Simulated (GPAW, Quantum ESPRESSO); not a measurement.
# Near-edge structure at the O K edge of IrO2 (P4_2/mnm), part 2 of 5

Aim: the O K edge of IrO2 (P4_2/mnm) by two routes, a Lanczos recursion (XSpectra) and a sum over empty bands (GPAW), to see which features are robust.

Quantum ESPRESSO 7.5 and GPAW 26.7.0; core-hole supercells, plane-wave PAW LDA.

So far. Step 2 (The field without a hole (Quantum ESPRESSO)): The mesh shows no gap, so the system is treated as a metal and the core electron is put at the Fermi level (neutral cell). Step 3 (Spectrum without a core hole, O atom 3 (Quantum …): Main maxima below 24 eV (height): 0.3 eV (1.31), 3.8 eV (2.17), 10.7 eV (1.62), 12.8 eV (1.36), 14.0 eV (1.25) and 22.0 eV (0.69).

### Step 6. The atom with a core hole (Quantum ESPRESSO)

Level of this step: all-electron atom with a core hole and its PAW potential, LDA, scalar-relativistic (Quantum ESPRESSO).

The final state has one core electron fewer, so a PAW data set is made for an atom with that hole.

O.lda-n-kjpaw-1sch.ld1.in reads:

```
&input
   title='O', zed=8., rel=1, iswitch=3, dft='PZ',
   config='1s1 2s2 2p5'
/
&inputp
   file_pseudopw='O.lda-n-kjpaw-1sch.UPF', author='',
   lpaw=.true.,
   pseudotype=3,
   lloc=-1,
   rcloc=1.1,
   which_augfun='PSQ',
   rmatch_augfun_nc=.true.,
   nlcc=.true.,
   new_core_ps=.true.,
   rcore=0.7,
   tm=.true.,
   zval=7,
   lgipaw_reconstruction=.true., use_paw_as_gipaw=.true.
/
4
2S  1  0  2.00  0.00  1.00  1.30  0.0
2S  1  0  0.00  1.00  1.00  1.30  0.0
2P  2  1  5.00  0.00  0.90  1.35  0.0
2P  2  1  0.00  0.05  0.90  1.35  0.0
```

Started as:

```bash
> ld1.x < O.lda-n-kjpaw-1sch.ld1.in > O.lda-n-kjpaw-1sch.ld1.out
```

What it wrote:

```text
     [... banner and references ...]
PAW data will be used for GIPAW calculation
     --------------------------- All-electron run ----------------------------

     O
     scalar relativistic calculation

     atomic number is  8.00
     dft =PZ   lsd =0 sic =0 latt =0  beta=0.20 tr2=1.0E-14
     Exchange-correlation= PZ
                           (   1   1   0   0   0   0   0)
     mesh =1095 r(mesh) =  99.04343 a.u. xmin = -7.00 dx = 0.01250
     1 Ry =  13.60569312 eV, c = 137.03599908

     n l     nl                  e(Ry)          e(Ha)          e(eV)
     1 0     1S 1( 1.00)       -41.9355       -20.9678      -570.5619
     2 0     2S 1( 2.00)        -1.9275        -0.9637       -26.2246
     2 1     2P 1( 5.00)        -0.8665        -0.4332       -11.7888

     final scf error:  4.0E-15 reached in  24 iterations

     Etot =    -110.050736 Ry,     -55.025368 Ha,   -1497.316544 eV

     Ekin =     109.503055 Ry,      54.751527 Ha,    1489.864957 eV
     Encl =    -270.735536 Ry,    -135.367768 Ha,   -3683.544616 eV
     Eh   =      63.959833 Ry,      31.979916 Ha,     870.217855 eV
     Exc  =     -12.778088 Ry,      -6.389044 Ha,    -173.854739 eV

     normalization and overlap integrals

     s(1S/1S) =  1.000000  <r> =   0.1934  <r2> =    0.0503  r(max) =   0.1266
     s(1S/2S) = -0.000240
     s(2S/2S) =  1.000000  <r> =   1.0741  <r2> =    1.4086  r(max) =   0.8151
     s(2P/2P) =  1.000000  <r> =   1.0981  <r2> =    1.6070  r(max) =   0.7104

     ------------------------ End of All-electron run ------------------------

     --------------------- Generating PAW atomic setup --------------------

      Generating local potential from pseudized AE potential:
      Matching radius rcloc =   1.1000

[...]
(   1   1   0   0   0   0   0)
     mesh =1095 r(mesh) =  99.04343 a.u. xmin = -7.00 dx = 0.01250
     1 Ry =  13.60569312 eV, c = 137.03599908

     n l     nl                  e(Ry)          e(Ha)          e(eV)
[...]
final scf error:  4.0E-15 reached in  24 iterations

     Etot =    -110.050736 Ry,     -55.025368 Ha,   -1497.316544 eV

     Ekin =     109.503055 Ry,      54.751527 Ha,    1489.864957 eV
     Encl =    -270.735536 Ry,    -135.367768 Ha,   -3683.544616 eV
     Eh   =      63.959833 Ry,      31.979916 Ha,     870.217855 eV
     Exc  =     -12.778088 Ry,      -6.389044 Ha,    -173.854739 eV

     normalization and overlap integrals

     s(1S/1S) =  1.000000  <r> =   0.1934  <r2> =    0.0503  r(max) =   0.1266
     s(1S/2S) = -0.000240
     s(2S/2S) =  1.000000  <r> =   1.0741  <r2> =    1.4086  r(max) =   0.8151
     s(2P/2P) =  1.000000  <r> =   1.0981  <r2> =    1.6070  r(max) =   0.7104

     ------------------------ End of All-electron run ------------------------

     ---------------------- Testing the pseudopotential ----------------------

     O
     scalar relativistic calculation

     atomic number is  8.00   valence charge is  7.00
     dft = SLA  PZ   NOGX NOGC   lsd =0 sic =0 latt =0  beta=0.20 tr2=1.0E-14
     mesh =1095 r(mesh) =  99.04343 xmin = -7.00 dx = 0.01250

     n l     nl             e AE (Ry)        e PS (Ry)    De AE-PS (Ry)
     1 0     2S   1( 2.00)       -1.92747       -1.92748        0.00000
     2 1     2P   1( 5.00)       -0.86646       -0.86647        0.00001

     eps = 5.9E-18  iter =  4

     Etot =    -110.050736 Ry,     -55.025368 Ha,   -1497.316544 eV
     Etotps =   -50.907907 Ry,     -25.453954 Ha,    -692.637362 eV

     Ekin =      48.297585 Ry,      24.148792 Ha,     657.122117 eV
     Encl =    -128.150435 Ry,     -64.075217 Ha,   -1743.575486 eV
     Ehrt =      41.723026 Ry,      20.861513 Ha,     567.670689 eV
     Ecxc =     -12.778083 Ry,      -6.389042 Ha,    -173.854681 eV
     (Ecc =      -0.066544 Ry,      -0.033272 Ha,      -0.905381 eV)

     ---------------------- End of pseudopotential test ----------------------
```

Wall time 0.74 s (1 MPI rank of Intel Xeon 6975P-C (Granite Rapids), shared host); peak memory 0.13 GiB.

Removing the core electron and adding it to the valence shell costs the free atom 530.6 eV.

### Step 7. Supercell with XCH, O atom 3 (Quantum ESPRESSO)

The holes are 5.5 Å apart. The excited electron is kept in the cell, where it fills the lowest empty states and screens the hole.

scf.in reads:

```
&control
   calculation='scf', prefix='x', pseudo_dir='../pp', outdir='tmp', tprnfor=.true.
/
&system
   ibrav=0, nat=12, ntyp=3, nbnd=53
   ecutwfc=50, ecutrho=360
   occupations='smearing', smearing='mv', degauss=0.015
/
&electrons
   conv_thr=1.2e-07, electron_maxstep=120
   mixing_beta=0.5
/
ATOMIC_SPECIES
Ir 1.0 Ir.lda-n-kjpaw.UPF
O0 1.0 O.lda-n-kjpaw-1sch.UPF
O 1.0 O.lda-n-kjpaw.UPF
CELL_PARAMETERS angstrom
  4.50510000 0.00000000 3.15860000
  0.00000000 4.50510000 3.15860000
  -4.50510000 0.00000000 3.15860000
ATOMIC_POSITIONS crystal
Ir   0.25000000 0.50000000 0.75000000
Ir   0.75000000 0.50000000 0.25000000
Ir   0.00000000 0.00000000 0.00000000
Ir   0.50000000 0.00000000 0.50000000
O0   0.55770000 0.19230000 0.75000000
O    0.05770000 0.19230000 0.25000000
O    0.00000000 0.69230000 0.30770000
O    0.50000000 0.69230000 0.80770000
O    0.94230000 0.80770000 0.75000000
O    0.44230000 0.80770000 0.25000000
O    0.00000000 0.30770000 0.69230000
O    0.50000000 0.30770000 0.19230000
K_POINTS automatic
6 6 6 0 0 0
```

Started as:

```bash
> OMP_NUM_THREADS=1 mpirun --oversubscribe --bind-to none -np 4 pw.x -nk 4 -in scf.in > scf.out
```

What it wrote:

```text
     [... banner and references ...]
[banner, memory and clock lines left out]
using ibrav=0 with symmetry is DISCOURAGED, use correct ibrav instead

     G-vector sticks info

     bravais-lattice index     =            0
     lattice parameter (alat)  =      10.3974  a.u.
     unit-cell volume          =     865.2271 (a.u.)^3
     number of atoms/cell      =           12
     number of atomic types    =            3
     number of electrons       =        85.00
     number of Kohn-Sham states=           53
     kinetic-energy cutoff     =      50.0000  Ry
     charge density cutoff     =     360.0000  Ry
     scf convergence threshold =      1.2E-07
     mixing beta               =       0.5000
     number of iterations used =            8  plain     mixing
     Exchange-correlation= SLA  PZ   NOGX NOGC
                           (   1   1   0   0   0   0   0)

     celldm(1)=  10.397389  celldm(2)=   0.000000  celldm(3)=   0.000000
     celldm(4)=   0.000000  celldm(5)=   0.000000  celldm(6)=   0.000000

     crystal axes: (cart. coord. in units of alat)
               a(1) = (   0.818802   0.000000   0.574076 )
               a(2) = (   0.000000   0.818802   0.574076 )
               a(3) = (  -0.818802   0.000000   0.574076 )

     reciprocal axes: (cart. coord. in units 2 pi/alat)
               b(1) = (  0.610648 -0.610648  0.870965 )
               b(2) = (  0.000000  1.221296 -0.000000 )
               b(3) = ( -0.610648 -0.610648  0.870965 )

     PseudoPot. #1 for Ir:     Pseudo is Projector augmented-wave + core cor, Zval =  9.0

     ../pp/O.lda-n-kjpaw-1sch.UPF
     Pseudo is Projector augmented-wave + core cor, Zval =  7.0
[...]
ethr =  2.56E-10,  avg # of iterations =  6.5

     End of self-consistent calculation

          k = 0.0000 0.0000 0.0000 (  5185 PWs)   bands (ev):

   -12.4496  -9.3233  -8.2766  -8.0486  -7.9786  -7.8719  -7.5162  -7.2323
    -0.0425   0.8860   1.6521   2.0611   2.4116   3.0981   3.3689   3.4341
     3.4634   3.7636   3.7880   4.7011   5.0246   5.6036   5.6713   6.1052
     6.6744   7.0727   7.1472   7.6629   7.9659   8.0986   8.2922   8.7545
     8.9114   9.0060   9.0111   9.0995   9.1373   9.5110   9.7478   9.9993
    10.2124  10.7805  10.9304  12.0502  12.6101  13.0301  13.7333  14.2314
    14.3021  15.0527  15.2012  15.5954  16.8108

     [... bands of 45 further k-points ...]

     the Fermi energy is    11.5284 ev

!    total energy              =   -3142.28378637 Ry
     total all-electron energy =   -143700.440014 Ry
     estimated scf accuracy    <       0.00000009 Ry
     smearing contrib. (-TS)   =      -0.00019151 Ry
     internal energy E=F+TS    =   -3142.28359486 Ry

     The total energy is F=E-TS. E is the sum of the following terms:
     one-electron contribution =     -17.12722310 Ry
     hartree contribution      =      88.13617358 Ry
     xc contribution           =    -153.66178697 Ry
     ewald contribution        =    -396.56674933 Ry
     one-center paw contrib.   =   -2663.06400903 Ry

     convergence has been achieved in  13 iterations

     Forces acting on atoms (cartesian axes, Ry/au):

     atom    1 type  1   force =    -0.08689506    0.08689506    0.00000000
     atom    2 type  1   force =     0.00890065   -0.00890065   -0.00000000
     atom    3 type  1   force =     0.04662524   -0.04662524    0.08717613
[...]
atom   11 type  3   force =     0.00614492    0.00325052   -0.00263867
     atom   12 type  3   force =     0.00614492    0.00325052    0.00263867

     Total force =     0.200766     Total SCF correction =     0.000639

     XML data file, charge density, pseudopotentials, collected wavefunctions
```

The job ended after 65 s (4 MPI ranks; peak memory 0.25 GiB; 4.3 min of CPU time).

Energy with the hole: -1955144.089 eV, cores included.

[end of part 2 of 5]

[Banner, clock and machine lines of the logs are left out without a mark of their own.]

[Logs are printed without paths, hosts, clocks, repeated set-up lines and the standing remarks that a program may print on its own settings, such as how far it seeks lower states.]

[Hosts, paths, dates, database ids (printed as entryN), source tags and the programs' standing remarks are cut or masked in the printed files.]

[Lists of maxima count a maximum above −3 eV only where it reaches 4 % of the highest in the window and stands out from its surroundings by 2 % of it (1.5 % where it reaches 55 %); shoulders and weaker maxima are passed over, and of the rest the first, up to two pre-edge ones and the few strongest are named.]
